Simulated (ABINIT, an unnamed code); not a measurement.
## AlHO2 (Pmn2_1): G0W0 on several meshes in ABINIT

Aim: the GW shift of AlHO2 (Pmn2_1) against the k mesh.

Main program and level: ABINIT 10.8.3; LDA and many-body steps on it, plane waves.

## (1) Starting point

The structure is orthorhombic, space group Pmn2_1 (No. 31). Conventional cell: a = 2.832 Å, b = 4.224 Å, c = 4.712 Å, α = 90.00°, β = 90.00°, γ = 90.00°. Nearest to Al lie 6 O at 1.86 to 2.03 Å. H has 1 O at 1.05 Å nearest. O has 1 H at 1.50 Å and 3 Al at 1.86 to 1.88 Å nearest. O has 1 H at 1.05 Å and 3 Al at 1.96 to 2.03 Å nearest. Farther neighbours and most contacts between anions are not listed.

The cell and positions come from the Crystallography Open Database and are kept as given unless a step says otherwise.

## (2) Empty states on the mesh, 4×2×2 mesh, 115 bands

This step: ABINIT 10.8.3; DFT, LDA, plane waves, norm-conserving pseudopotentials.

The sums over transitions need many empty states on a uniform mesh; this step solves for them.

run.abi

```
acell 3*1.0 Angstrom
rprim 
  2.832030000000 0.000000000000 0.000000000000
  0.000000000000 4.224170000000 0.000000000000
  0.000000000000 0.000000000000 4.712470000000
ntypat 3
znucl 13 1 8
natom 8
typat 1 1 2 2 3 3 3 3
xred 
  0.000000000000 0.725100000000 0.000000000000
  0.500000000000 0.274900000000 0.500000000000
  0.000000000000 0.800200000000 0.483400000000
  0.500000000000 0.199800000000 0.983400000000
  0.000000000000 0.501300000000 0.656000000000
  0.500000000000 0.498700000000 0.156000000000
  0.000000000000 0.000800000000 0.353000000000
  0.500000000000 0.999200000000 0.853000000000
pp_dirpath "pseudos"
pseudos "Al.upf, H.upf, O.upf"
ecut 36
ngkpt 4 2 2
nshiftk 1
shiftk 0 0 0
kptopt 1
chksymbreak 0
irdden 1
istwfk *1
nband 115
prtvol 0
optdriver 6
gwr_task "HDIAGO"
paral_kgb 0
occopt 1
indata_prefix "in"
outdata_prefix "out"
tmpdata_prefix "tmp"
```

Started as:

```sh
> OMP_NUM_THREADS=1 mpirun -n 4 abinit run.abi > log
```

Numbers of over 12 decimals in the logs are rounded to 6 here.

Output:

```text
.Version 10.8.3 of ABINIT. v10.8.2 released Aug 2026.

 Symmetries : space group Pm n 2_1 (# 31); Bravais oP (primitive ortho.)
[... echo of the input left out ...]
== DATASET  1 ==================================================================
-   mpi_nproc: 4, omp_nthreads: 1 (-1 if OMP is not activated)

--- !DatasetInfo
iteration_state: {dtset: 1, }
dimensions: {natom: 8, nkpt: 12, mband: 115, nsppol: 1, nspinor: 1, nspden: 1, mpw: 3944, }
cutoff_energies: {ecut:  36.0, pawecutdg:  -1.0, }
[...]
Direct band gap semiconductor
 Fundamental gap:     6.011 (eV)
   VBM:     4.487 (eV) at k: [ 0.0000E+00,  0.0000E+00,  0.0000E+00]
   CBM:    10.499 (eV) at k: [ 0.0000E+00,  0.0000E+00,  0.0000E+00]
 Direct gap:         6.011 (eV) at k: [ 0.0000E+00,  0.0000E+00,  0.0000E+00]

== END DATASET(S) ==============================================================
================================================================================

 -outvars: echo values of variables after computation  --------
           etotal      0.0000000000E+00
            nband         115
             nkpt          12
          spgroup          31
 [... the other variables as echoed above ...]

 Calculation completed.
```

Elapsed: 3.3 min, on 4 MPI ranks of Arm Neoverse N1, shared host; peak memory 3.6 GiB.

Numbers from this step:

```yaml
gap: 6.011 eV
k_of_the_valence_top: 0, 0, 0
k_of_the_conduction_bottom: 0, 0, 0
least_direct_gap: 6.011 eV
k_points_computed: 12
lowest_point_of_the_top_converged_band_above_the_valence_top: 69.8400 eV
```

On this mesh the gap is 6.011 eV.

The density comes from a self-consistent run that is not shown.

## (3) Screening, 4×2×2 mesh, 53 bands, screening to 114.3 eV

The RPA dielectric matrix is built and inverted for each q.

This step: RPA screening on LDA, plane waves, norm-conserving pseudopotentials.

Changes to run.abi since step 2:

```diff
@@ -26,10 +26,11 @@
 chksymbreak 0
-irdden 1
 istwfk *1
-nband 115
-prtvol 0
-optdriver 6
-gwr_task "HDIAGO"
-paral_kgb 0
 occopt 1
+irdwfk 1
+optdriver 3
+nband 53
+ecuteps 4.2
+inclvkb 2
+awtr 1
+symchi 1
 indata_prefix "in"
```

Output:

```text
.Version 10.8.3 of ABINIT. v10.8.2 released Aug 2026.

 Symmetries : space group Pm n 2_1 (# 31); Bravais oP (primitive ortho.)
[... echo of the input left out ...]
== DATASET  1 ==================================================================
-   mpi_nproc: 4, omp_nthreads: 1 (-1 if OMP is not activated)

--- !DatasetInfo
iteration_state: {dtset: 1, }
dimensions: {natom: 8, nkpt: 12, mband: 53, nsppol: 1, nspinor: 1, nspden: 1, mpw: 3944, }
cutoff_energies: {ecut:  36.0, pawecutdg:  -1.0, }
electrons: {nelect:   3.20000000E+01, charge:   0.00000000E+00, occopt:   1.00000000E+00, tsmear:   1.00000000E-02, }

 SCREENING: Calculation of the susceptibility and dielectric matrices

 Based on a program developped by R.W. Godby, V. Olevano, G. Onida, and L. Reining.
 Incorporated in ABINIT by V. Olevano, G.-M. Rignanese, and M. Torrent.
.Using double precision arithmetic ; gwpc =  8

[... cell and pseudopotentials left out ...]
--------------------------------------------------------------------------------

 ==== K-mesh for the wavefunctions ====
 Number of points in the irreducible wedge :    12
[... list of points left out ...]
 Together with  4 symmetry operations and time-reversal symmetry
 yields    16 points in the full Brillouin Zone.

 ==== Q-mesh for the screening function ====
 Number of points in the irreducible wedge :    12
[... list of points left out ...]
 Together with  4 symmetry operations and time-reversal symmetry
 yields    16 points in the full Brillouin Zone.

 setmesh: FFT mesh size selected  =    20x   30x   36
          total number of points  =        21600

 vcoul_init : cutoff-mode = AUXILIARY_FUNCTION
 q-points for optical limit:   1
     1)      0.000010    0.000020    0.000030

- screening: taking advantage of time-reversal symmetry
- Maximum band index for partially occupied states nbvw = 16
- Remaining bands to be divided among processors   nbcw = 37
- Number of bands treated by each node ~9

 Number of electrons calculated from density =   32.0000; Expected =   32.0000
 average of density, n =  0.084113
 r_s =    1.4158
 omega_plasma =   27.9762 [eV]

 calculating chi0 at frequencies [eV] :
  1    0.000000E+00    0.000000E+00
  2    0.000000E+00    2.797618E+01

--------------------------------------------------------------------------------
  q-point number  1        q = ( 0.000000, 0.000000, 0.000000) [r.l.u.]
--------------------------------------------------------------------------------
[... chi0 elements left out ...]
 For q-point:  0.000010 0.000020 0.000030
  dielectric constant =   3.1203
  dielectric constant without local fields =   3.3063

  Average fulfillment of the sum rule on Im[epsilon] for q-point    1 :     39.13  [%]
[... wings left out ...]
  q-point number  2        q = ( 0.250000, 0.000000, 0.000000) [r.l.u.]
--------------------------------------------------------------------------------
[... chi0 elements left out ...]
  Average fulfillment of the sum rule on Im[epsilon] for q-point    2 :     51.23  [%]

 [... 10 further q-points ...]
```

Run time: 30 s. Hardware: 4 MPI ranks; peak memory 0.86 GiB; 2 min of CPU time.

This step gave:

| Quantity | Value |
| --- | --- |
| ε∞ with local fields, on this mesh, along the program's q direction | 3.120 |
| the same without local fields | 3.306 |
| plasma frequency | 27.98 eV |
| plane waves in the screening matrix | 163 |

Local fields lower ε∞ by 6 %. On a Γ-centred mesh this coarse the value itself is usually too large, while a short band sum pulls it down.

## (4) 4×2×2

The self-energy is evaluated for the states that the input lists, and the levels follow from it, in one-shot runs by the linearised quasiparticle equation.

This step: G0W0 on LDA, plane waves, norm-conserving pseudopotentials.

Changes to run.abi since step 3:

```diff
@@ -29,8 +29,15 @@
 irdwfk 1
-optdriver 3
+optdriver 4
 nband 53
+gwcalctyp 0
+ecutsigx 36
+symsigma 1
+nkptgw 1
+kptgw 
+  0.0000000000 0.0000000000 0.0000000000
+bdgw 
+  15 18
 ecuteps 4.2
-inclvkb 2
-awtr 1
-symchi 1
+irdscr 1
+ppmodel 1
 indata_prefix "in"
```

Output:

```text
.Version 10.8.3 of ABINIT. v10.8.2 released Aug 2026.

 Symmetries : space group Pm n 2_1 (# 31); Bravais oP (primitive ortho.)
[... echo of the input left out ...]
== DATASET  1 ==================================================================
-   mpi_nproc: 4, omp_nthreads: 1 (-1 if OMP is not activated)

--- !DatasetInfo
iteration_state: {dtset: 1, }
dimensions: {natom: 8, nkpt: 12, mband: 53, nsppol: 1, nspinor: 1, nspden: 1, mpw: 3944, }
cutoff_energies: {ecut:  36.0, pawecutdg:  -1.0, }
electrons: {nelect:   3.20000000E+01, charge:   0.00000000E+00, occopt:   1.00000000E+00, tsmear:   1.00000000E-02, }

 SIGMA: Calculation of the GW corrections

 Based on a program developped by R.W. Godby, V. Olevano, G. Onida, and L. Reining.
 Incorporated in ABINIT by V. Olevano, G.-M. Rignanese, and M. Torrent.
.Using double precision arithmetic ; gwpc =  8

[... cell and pseudopotentials left out ...]
--------------------------------------------------------------------------------

 ==== K-mesh for the wavefunctions ====
 Number of points in the irreducible wedge :    12
[... list of points left out ...]
 Together with  4 symmetry operations and time-reversal symmetry
 yields    16 points in the full Brillouin Zone.

 ==== Q-mesh for screening function ====
 Number of points in the irreducible wedge :    12
[... list of points left out ...]
 Together with  4 symmetry operations and time-reversal symmetry
 yields    16 points in the full Brillouin Zone.

 vcoul_init : cutoff-mode = AUXILIARY_FUNCTION
 q-points for optical limit:   1
     1)      0.000010    0.000020    0.000030
 setmesh: FFT mesh size selected  =    30x   45x   50
          total number of points  =        67500

 Number of electrons calculated from density =   32.0000; Expected =   32.0000
 average of density, n =  0.084113
 r_s =    1.4158
 omega_plasma =   27.9762 [eV]

 === KS Band Gaps ===
  >>>> For spin  1
   Minimum direct gap =   6.0114 [eV], located at k-point      :   0.0000  0.0000  0.0000
   Fundamental gap    =   6.0114 [eV], Top of valence bands at :   0.0000  0.0000  0.0000
                                       Bottom of conduction at :   0.0000  0.0000  0.0000
 SIGMA fundamental parameters:
 PLASMON POLE MODEL  1
 number of plane-waves for SigmaX                 3891
 number of plane-waves for SigmaC and W            163
 number of plane-waves for wavefunctions          3891
 number of bands                                    53
 number of independent spin polarizations            1
 number of spinorial components                      1
 number of k-points in IBZ                          12
 number of q-points in IBZ                          12
 number of symmetry operations                       4
 number of k-points in BZ                           16
 number of q-points in BZ                           16
 number of frequencies for dSigma/dE                 9
 frequency step for dSigma/dE [eV]                0.25
 number of omega for Sigma on real axis              0
 max omega for Sigma on real axis  [eV]           0.00
 zcut for avoiding poles [eV]                     0.10

 EPSILON^-1 parameters (SCR file):
 dimension of the eps^-1 matrix on file            163
 dimension of the eps^-1 matrix used               163
 number of plane-waves for wavefunctions          3891
 number of bands                                    53
 number of q-points in IBZ                          12
 number of frequencies                               2
 number of real frequencies                          1
 number of imag frequencies                          1

 matrix elements of self-energy operator (all in [eV])

 Perturbative Calculation

--- !SelfEnergy_ee
iteration_state: {dtset: 1, }
kpoint     : [   0.000,    0.000,    0.000, ]
spin       : 1
KS_gap     :    6.011
QP_gap     :    8.498
Delta_QP_KS:    2.486
data: !SigmaeeData |
     Band     E0 <VxcDFT>   SigX SigC(E0)      Z dSigC/dE  Sig(E)    E-E0       E
       15   4.265 -20.436 -25.850   4.575   0.820  -0.220 -21.124  -0.688   3.577
       16   4.487 -20.268 -25.746   4.654   0.818  -0.223 -20.942  -0.675   3.813
       17  10.499 -14.157  -8.890  -3.150   0.856  -0.168 -12.346   1.812  12.310
       18  13.455 -10.364  -4.654  -3.424   0.872  -0.147  -8.372   1.993  15.448

== END DATASET(S) ==============================================================
================================================================================

 -outvars: echo values of variables after computation  --------
           etotal      0.0000000000E+00
            nband          53
             nkpt          12
          spgroup          31
 [... the other variables as echoed above ...]

 Calculation completed.
```

Run time: 5.6 s. Hardware: 4 MPI ranks; peak memory 0.3 GiB; 22 s of CPU time.

Numbers from this step:

```yaml
g0w0_gap_on_the_points_computed: 8.497 eV
starting_gap_on_the_mesh: 6.011 eV
k_of_the_valence_top: 0, 0, 0
k_of_the_conduction_bottom: 0, 0, 0
z_at_the_valence_top: 0.818
z_at_the_conduction_bottom: 0.856
least_direct_g0w0_gap_on_the_computed_points: 8.497 eV
```

The gap on the mesh goes from 6.01 eV to 8.50 eV, a correction of +2.49 eV.

## (5) Empty states on the mesh, 2×2×2 mesh, 57 bands

This step: DFT, LDA, plane waves, norm-conserving pseudopotentials.

Changes to run.abi since step 4:

```diff
@@ -21,3 +21,3 @@
 ecut 36
-ngkpt 4 2 2
+ngkpt 2 2 2
 nshiftk 1
@@ -26,18 +26,10 @@
 chksymbreak 0
+iscf -2
+irdden 1
 istwfk *1
-occopt 1
-irdwfk 1
-optdriver 4
-nband 53
-gwcalctyp 0
-ecutsigx 36
-symsigma 1
-nkptgw 1
-kptgw 
-  0.0000000000 0.0000000000 0.0000000000
-bdgw 
-  15 18
-ecuteps 4.2
-irdscr 1
-ppmodel 1
+nband 57
+nbdbuf 4
+tolwfr 1e-09
+nstep 60
+prtvol 0
 indata_prefix "in"
```

Output:

```text
.Version 10.8.3 of ABINIT. v10.8.2 released Aug 2026.

 Symmetries : space group Pm n 2_1 (# 31); Bravais oP (primitive ortho.)
[... echo of the input left out ...]
== DATASET  1 ==================================================================
-   mpi_nproc: 4, omp_nthreads: 1 (-1 if OMP is not activated)

--- !DatasetInfo
iteration_state: {dtset: 1, }
dimensions: {natom: 8, nkpt: 8, mband: 57, nsppol: 1, nspinor: 1, nspden: 1, mpw: 3944, }
cutoff_energies: {ecut:  36.0, pawecutdg:  -1.0, }
[...]
1.13187    1.15272    1.22743    1.22900    1.27722    1.30605    1.39479    1.39793
   1.41236    1.46690    1.48601    1.58357    1.59674    1.59752    1.61080    1.64214
   1.66646
 prteigrs : prtvol=0 or 1, do not print more k-points.

== END DATASET(S) ==============================================================
================================================================================

 -outvars: echo values of variables after computation  --------
            nband          57
             nkpt           8
          spgroup          31
 [... the other variables as echoed above ...]

 Calculation completed.
```

Run time: 21 s. Hardware: 4 MPI ranks; peak memory 0.3 GiB; 82 s of CPU time.

This step gave:

```yaml
gap: 6.012 eV
k_of_the_valence_top: 0, 0, 0
k_of_the_conduction_bottom: 0, 0, 0
least_direct_gap: 6.012 eV
k_points_computed: 8
lowest_point_of_the_top_converged_band_above_the_valence_top: 36.47 eV
```

On this mesh the gap is 6.012 eV.

## (6) Screening, 2×2×2 mesh, 53 bands, screening to 114.3 eV

This step: RPA screening on LDA, plane waves, norm-conserving pseudopotentials.

Changes to run.abi since step 5:

```diff
@@ -26,10 +26,11 @@
 chksymbreak 0
-iscf -2
-irdden 1
 istwfk *1
-nband 57
-nbdbuf 4
-tolwfr 1e-09
-nstep 60
-prtvol 0
+occopt 1
+irdwfk 1
+optdriver 3
+nband 53
+ecuteps 4.2
+inclvkb 2
+awtr 1
+symchi 1
 indata_prefix "in"
```

Output:

```text
.Version 10.8.3 of ABINIT. v10.8.2 released Aug 2026.

 Symmetries : space group Pm n 2_1 (# 31); Bravais oP (primitive ortho.)
[... echo of the input left out ...]
== DATASET  1 ==================================================================
-   mpi_nproc: 4, omp_nthreads: 1 (-1 if OMP is not activated)

--- !DatasetInfo
iteration_state: {dtset: 1, }
dimensions: {natom: 8, nkpt: 8, mband: 53, nsppol: 1, nspinor: 1, nspden: 1, mpw: 3944, }
cutoff_energies: {ecut:  36.0, pawecutdg:  -1.0, }
electrons: {nelect:   3.20000000E+01, charge:   0.00000000E+00, occopt:   1.00000000E+00, tsmear:   1.00000000E-02, }

 SCREENING: Calculation of the susceptibility and dielectric matrices

 Based on a program developped by R.W. Godby, V. Olevano, G. Onida, and L. Reining.
 Incorporated in ABINIT by V. Olevano, G.-M. Rignanese, and M. Torrent.
.Using double precision arithmetic ; gwpc =  8

[... cell and pseudopotentials left out ...]
--------------------------------------------------------------------------------

 ==== K-mesh for the wavefunctions ====
 Number of points in the irreducible wedge :     8
[... list of points left out ...]
 Together with  4 symmetry operations and time-reversal symmetry
 yields     8 points in the full Brillouin Zone.

 ==== Q-mesh for the screening function ====
 Number of points in the irreducible wedge :     8
[... list of points left out ...]
 Together with  4 symmetry operations and time-reversal symmetry
 yields     8 points in the full Brillouin Zone.

 setmesh: FFT mesh size selected  =    20x   30x   36
          total number of points  =        21600

 vcoul_init : cutoff-mode = AUXILIARY_FUNCTION
 q-points for optical limit:   1
     1)      0.000010    0.000020    0.000030

- screening: taking advantage of time-reversal symmetry
- Maximum band index for partially occupied states nbvw = 16
- Remaining bands to be divided among processors   nbcw = 37
- Number of bands treated by each node ~9

 Number of electrons calculated from density =   32.0000; Expected =   32.0000
 average of density, n =  0.084113
 r_s =    1.4158
 omega_plasma =   27.9762 [eV]

 calculating chi0 at frequencies [eV] :
  1    0.000000E+00    0.000000E+00
  2    0.000000E+00    2.797618E+01

--------------------------------------------------------------------------------
  q-point number  1        q = ( 0.000000, 0.000000, 0.000000) [r.l.u.]
--------------------------------------------------------------------------------
[... chi0 elements left out ...]
 For q-point:  0.000010 0.000020 0.000030
  dielectric constant =   3.3097
  dielectric constant without local fields =   3.5068

  Average fulfillment of the sum rule on Im[epsilon] for q-point    1 :     39.27  [%]
[... wings left out ...]
  q-point number  2        q = ( 0.500000, 0.000000, 0.000000) [r.l.u.]
--------------------------------------------------------------------------------
[... chi0 elements left out ...]
  Average fulfillment of the sum rule on Im[epsilon] for q-point    2 :     43.42  [%]

 [... 6 further q-points ...]
```

Wall time 16 s (4 MPI ranks); peak memory 0.69 GiB.

This step gave:

```
ε∞ with local fields, on this mesh, along the program's q direction : 3.310
the same without local fields                                       : 3.507
plasma frequency                                                    : 27.98 eV
plane waves in the screening matrix                                 : 163
```

(Continued in part 2 of 2.)

[Paths, hosts, dates, memory and timing lines, banners, echoed tables and standing remarks are left out of the program output.]

[Logs are printed without paths, hosts, clocks, repeated set-up lines and the standing remarks that a program may print on its own settings, such as how far it seeks lower states.]

[Runs of the session that timed out or met a known fault of the program may be left out.]

[Hosts, paths, dates, database ids (printed as entryN), source tags and the programs' standing remarks are cut or masked in the printed files.]

[G0W0 gaps are taken among the corrected bands and points alone; a level outside them can change the order at an edge.]

[Where the unnamed code stands beside ABINIT at settings called matched, ABINIT's density can come from a denser mesh and the files from another edition; pairs whose starting gaps differed by over 0.03 eV were left out, so agreement reads better than it is.]
